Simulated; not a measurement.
# Bands by layer and vacuum level of bilayer T-TiS2, part 3 of 3

How far below the vacuum do the levels of bilayer T-TiS2 lie, and where along the normal do they sit?

DFT, PBE, plane-wave PAW, default files, scalar-relativistic.

So far, work function, upper face (eV): step 3 (relaxing the atoms) 5.76.

## Step 4: Layer-resolved bands, DOS and potential (continued)

From the Fermi level. Planar mean, electrostatic potential against z:

z (Å), planar mean, electrostatic potential (eV) and a bar from the least value:
```
        0       5.81 ##############################
        1       5.81 ##############################
        2       5.81 ##############################
        3       5.81 ##############################
        4       5.81 ##############################
        5       5.79 ##############################
        6       5.45 #############################
        7      -2.06 ###############
        8      -6.41 ######
        9      -9.67 
       10      -6.81 ######
       11      -1.35 ################
       12       4.08 ###########################
       13      -6.19 #######
       14      -6.87 #####
       15      -7.61 ####
       16      -6.56 ######
       17       3.75 ##########################
       18       5.72 ##############################
       19       5.81 ##############################
       20       5.81 ##############################
       21       5.81 ##############################
       22       5.81 ##############################
       23       5.81 ##############################
```

Shapes are the site's partial DOS without matrix elements, which overweights lines from ligand s bands. The intensity by emission energy less the core level's binding energy, zero at the Fermi level; read off at these points; values in % of the unpolarised maximum:

```
emission energy less the core level's binding energy (eV)  S K-beta  S K-beta, E along x  S K-beta, E along y  S K-beta, E along z  S L2,3  Ti L-alpha
                                                    -15.0     0.555                0.536                0.536                0.594    6.25       0.757
                                                    -14.0     0.860                0.809                0.809                0.962    17.9        1.64
                                                    -13.0      1.48                 1.37                 1.37                 1.69    56.4        5.39
                                                    -12.0      1.80                 1.63                 1.63                 2.13    97.7        11.0
                                                    -11.0      1.40                 1.33                 1.33                 1.56    31.1        4.29
                                                    -10.0      1.45                 1.44                 1.44                 1.46    8.71        1.61
                                                     -9.0      1.91                 1.93                 1.93                 1.85    4.00        1.17
                                                     -8.0      2.88                 2.96                 2.96                 2.72    2.33        1.30
                                                     -7.0      5.18                 5.41                 5.41                 4.74    1.58        2.03
                                                     -6.0      13.7                 14.7                 14.7                 11.8    1.38        5.74
                                                     -5.0      45.2                 48.1                 48.1                 39.3    2.86        25.0
                                                     -4.0      74.0                 76.3                 76.3                 69.4    5.36        45.3
                                                     -3.0      94.6                 92.1                 92.1                 99.5    5.33        90.1
                                                     -2.6      99.9                 98.2                 98.2                  103    5.72        98.0
                                                     -2.0      91.3                 87.3                 87.3                 99.5    4.84        59.4
                                                     -1.0      59.9                 55.6                 55.6                 68.4    1.89        27.2
                                                      0.0      17.7                 16.7                 16.7                 19.6   0.514        9.61
                                                      1.0      5.38                 5.15                 5.15                 5.81   0.290        1.80
```

The spectra weight each projected shell by its atomic cross section (Dirac–Hartree–Slater) and angular factor, for unpolarised light with the analyser at 60° from the beam. Broadening, on top of any smearing of the DOS itself: a Gaussian of 0.6 eV and a Lorentzian of 0.1 eV plus 0.08 times the binding energy (full widths), Fermi edge at 20 K. Each atom is damped by exp[−depth/(λ cos θ)], θ = 60° from the normal, λ from the universal curve. Curves are cut 10 eV under the photon energy, above any shell that the free atom's threshold puts out of reach, or at the lower edge of the window: 15.7 eV at 40.8 eV, 15.7 eV at 400 eV, 15.7 eV at 1486.7 eV and 15.7 eV at 5414.7 eV. A star in tables and legends marks shells that hold the states left over by the projection (1.0 % of the filled ones), a stand-in for orbitals that the files don't project on. Dipole terms alone, which is rough above 3 keV; no background, satellites or final-state effects.

Share of each shell in the spectrum's area (%), by photon energy:

```
shell  40.8 eV  400 eV  1486.7 eV  5414.7 eV
 S 3s     12.6    30.8       58.0       80.4
 S 3p     18.4    52.6       35.8       15.0
Ti 4s      0.5     1.0        2.2        3.8
Ti 3d     68.5    15.4        3.9        0.6
```

Cross sections used, in Mb an electron:

```
shell  40.8 eV  400 eV  1486.7 eV  5414.7 eV
 S 3s     0.21   0.013     9.8e-4     4.3e-5
 S 3p     0.14  0.0092     2.5e-4     3.5e-6
Ti 4s    0.061  0.0027     2.3e-4     1.3e-5
Ti 3d      2.0  0.0092     9.2e-5     4.4e-7
```

Regions along c: top from 13.9 to 20.0 Å, middle from 10.7 to 12.8 Å. The middle region lies between layers and holds no atom.

States with weight above 0.08 nearest the zero at K of the zone, within the window kept, -5.4 to 3.0 eV (levels that the program groups as degenerate share a row):

```
E (eV)  weight, total  weight, top  weight, middle
 -4.16           2.00         0.91            0.04
 -3.97           1.00         0.31            0.07
 -2.92           1.00         0.34            0.12
 -2.58           2.00         0.64            0.48
 -2.54           1.00         0.24            0.12
 -2.33           2.00         0.72            0.28
  1.34           1.00         0.44            0.01
  1.35           1.00         0.44            0.00
  1.62           2.00         0.87            0.11
  1.83           2.00         0.88            0.07
```

States with weight above 0.08 nearest the zero at Γ of the zone, within the window kept, -5.4 to 3.0 eV (levels that the program groups as degenerate share a row):

```
E (eV)  weight, total  weight, top  weight, middle
 -2.67           2.00         0.70            0.09
 -2.64           2.00         0.72            0.07
 -2.04           1.00         0.33            0.19
 -0.76           1.00         0.31            0.20
  0.08           2.00         0.54            0.24
  0.19           2.00         0.54            0.21
  0.55           2.00         0.89            0.01
  0.56           2.00         0.88            0.01
  0.99           1.00         0.39            0.06
  1.43           1.00         0.32            0.16
```

States with weight above 0.08 nearest the zero at M of the zone, within the window kept, -5.4 to 3.0 eV (levels that the program groups as degenerate share a row):

```
E (eV)  weight, total  weight, top  weight, middle
 -2.31           1.00         0.39            0.12
 -1.58           1.00         0.30            0.21
 -1.39           1.00         0.31            0.10
 -1.19           1.00         0.28            0.09
 -0.03           1.00         0.41            0.06
  0.14           1.00         0.35            0.12
  1.68           1.00         0.48            0.00
  1.69           1.00         0.48            0.00
  2.11           1.00         0.46            0.01
  2.13           1.00         0.46            0.01
```

The largest force component on a free atom is 0.112 eV/Å. The relaxation held a dispersion term that this run leaves out, so the two needn't agree; the term doesn't enter the levels. The work function differs by 0.05 eV from that of the relaxation's coarser mesh, a measure of the mesh error. At the Fermi level the DOS is 0.84 states/eV a cell, and on the broadened curves Ti 3d holds 69 % of the total there.

## Step 5: Other settings

This step: DFT, PBE, plane-wave PAW, default files, scalar-relativistic; changed: scf.lower_state_search = "standard", crystal.symmetry = {"detect": false}.

Some settings are changed to see whether the read-outs move.

input.yaml

```yaml
crystal:
  lattice:
    - [3.3532117628, 0.0, 0.0]
    - [-1.6766058814, 2.9039665708, 0.0]
    - [0.0, 0.0, 23.5425]
  atoms:
    - { symbol: S, position: [0.3333333333, 0.6666666667, 0.6800550594] }
    - { symbol: Ti, position: [0.0, 0.0, 0.6185962494] }
    - { symbol: S, position: [0.6666666667, 0.3333333333, 0.5577567529] }
    - { symbol: S, position: [0.3333333333, 0.6666666667, 0.4422432471] }
    - { symbol: Ti, position: [0.0, 0.0, 0.3814037506] }
    - { symbol: S, position: [0.6666666667, 0.3333333333, 0.3199449406] }
  symmetry: { detect: false }
kpoints:
  mp_grid: { grid: [12, 12, 1] }
scf:
  occupations: { method: fermi_dirac, width: 0.02 }
  n_extra_bands: 8
  lower_state_search: standard
hamiltonian:
  xc: pbe
  pseudopotentials: { kind: paw }
output:
  forces: true
  write_potential: true
  volumetric_format: []
  dos:
    projected: true
    de: 0.05
    e_range: [-30, 12]
    method: { smearing: { sigma: 0.12, scheme: gaussian } }
```

The run is started by

```console
dft run input.yaml --threads 2 --pin off --max-ram 4096MiB --backend cpu --events-out ev --progress --plain --runs-dir out
```

Numbers of over 12 decimals in the logs are rounded to 6 here.

Output:

```text
[...]
Crystal: 6 atoms, lattice volume = 229.248 Å³
Basis set: ecut = 420 eV, 4507 PW (Γ), exchange–correlation on 48×48×320 points (8 copies of the dense FFT grid, shifted against one another)
Bands: 32, of which v1, the nominal top of the filled ones, is band 24 counted from 1 (23 counted from 0)
Symmetry: 1 space group operations
k-points: 74 of 144 (time reversal used)
[...]
SCF iter   1: F=—  HF=-8615.297649 eV  |F-HF|=—  |Δ(HF+E_count)|=         —  Δρ=2.30e-3  dr2=4.35e-2  ethr=1.77e-3  ⟨swp⟩=9.0  Hψ=12150  notcnv=0
[...]
SCF iter   8: F=-8615.296707 eV  HF=-8615.296707 eV  |F-HF|=2.10e-9  |Δ(HF+E_count)|=   3.48e-8  Δρ=2.49e-6  dr2=3.63e-8  ethr=2.08e-10  ⟨swp⟩=14.4  Hψ=19131  notcnv=0
SCF 1 converged in 8 iterations: F = -8615.296707 eV  dr2 = 3.63e-8
[...]
SCF converged after 8 iterations
Free energy (F): -8615.296707 eV
[...]
Internal energy: -8615.295304 eV  (E = F + TS)
E sigma→0 (E₀):  -8615.296005 eV
Entropy (-TS):   -0.001403 eV (-0.234 meV/atom)
Fermi energy:    0.989021 eV
[...]
--- Forces (eV/Å), atoms counted from 1 ---
  atom   1  S      0.00000007     0.00000003     0.04462802
  atom   2  Ti     0.00000005     0.00000006     0.11170443
  atom   3  S     -0.00000001    -0.00000002     0.06526302
  atom   4  S      0.00000005     0.00000006    -0.06526349
  atom   5  Ti    -0.00000007    -0.00000011    -0.11170625
  atom   6  S     -0.00000001     0.00000000    -0.04461514
  max |Σ_I F_I| component: 1.06e-5 eV/Å
--- Band table (eV; the first three rows and the last of 74) ---
  k-point 0: bands = [... 20 lower, 1.0670, 1.0670, 1.1810, 1.1810, 1.5427, 1.5427, 1.5541, 1.5541, ... 4 higher]
  k-point 1: bands = [... 20 lower, 0.3983, 0.4486, 0.6515, 0.7620, 1.6997, 1.7130, 1.9342, 1.9628, ... 4 higher]
  k-point 2: bands = [... 20 lower, -0.3264, 0.1487, 0.2732, 0.3923, 1.5841, 1.6523, 2.3576, 2.3986, ... 4 higher]
  k-point 73: bands = [... 20 lower, -1.3164, -0.5961, -0.4045, -0.2025, 0.9591, 1.1278, 2.6721, 2.6748, ... 4 higher]
```

Elapsed: 24 s, on 2 threads of Intel Xeon Platinum 8259CL at 2.50GHz (Skylake/Cascade Lake), shared host; peak memory 0.77 GiB; 48 s of CPU time.

This step gave:

| Item | Value |
| --- | --- |
| symmetry operations | 1 |

The work function move by 0.00 eV at most against the base run, and the converged energy is the same to the last digits.

## Step 6: What came out

| Quantity | Value |
| --- | --- |
| work function | 5.81 eV |

What this shows: The Fermi level of bilayer T-TiS2 lies 5.81 eV below the vacuum. At 1486.7 eV the valence spectrum has its highest listed peaks within 13 eV at 2.7 eV (S 3p), 4.0 eV (S 3p) and 12.2 eV (S 3s). The shell named is the one with most of the intensity, cross sections included, not always the one with most states there. In the main run, from 1486.7 eV towards hard X-rays the S 3s share grows by 22 points, as its cross section falls more slowly with photon energy than those of the shells it gains on. The run has no spin polarisation and ends without a clear gap; a semilocal functional can close a small gap by letting bands overlap. Small or evenly spaced maxima in the DOS and spectra can be ripples of the k-mesh.

[Logs are printed without paths, hosts, clocks, repeated set-up lines and the standing remarks that a program may print on its own settings, such as how far it seeks lower states.]

[Hosts, paths, dates, database ids (printed as entryN), source tags and the programs' standing remarks are cut or masked in the printed files.]

[Maps of the electrostatic potential energy from the program leave out the sawtooth potential of an applied field or a dipole correction, so their vacuum need not be flat; work functions include it.]
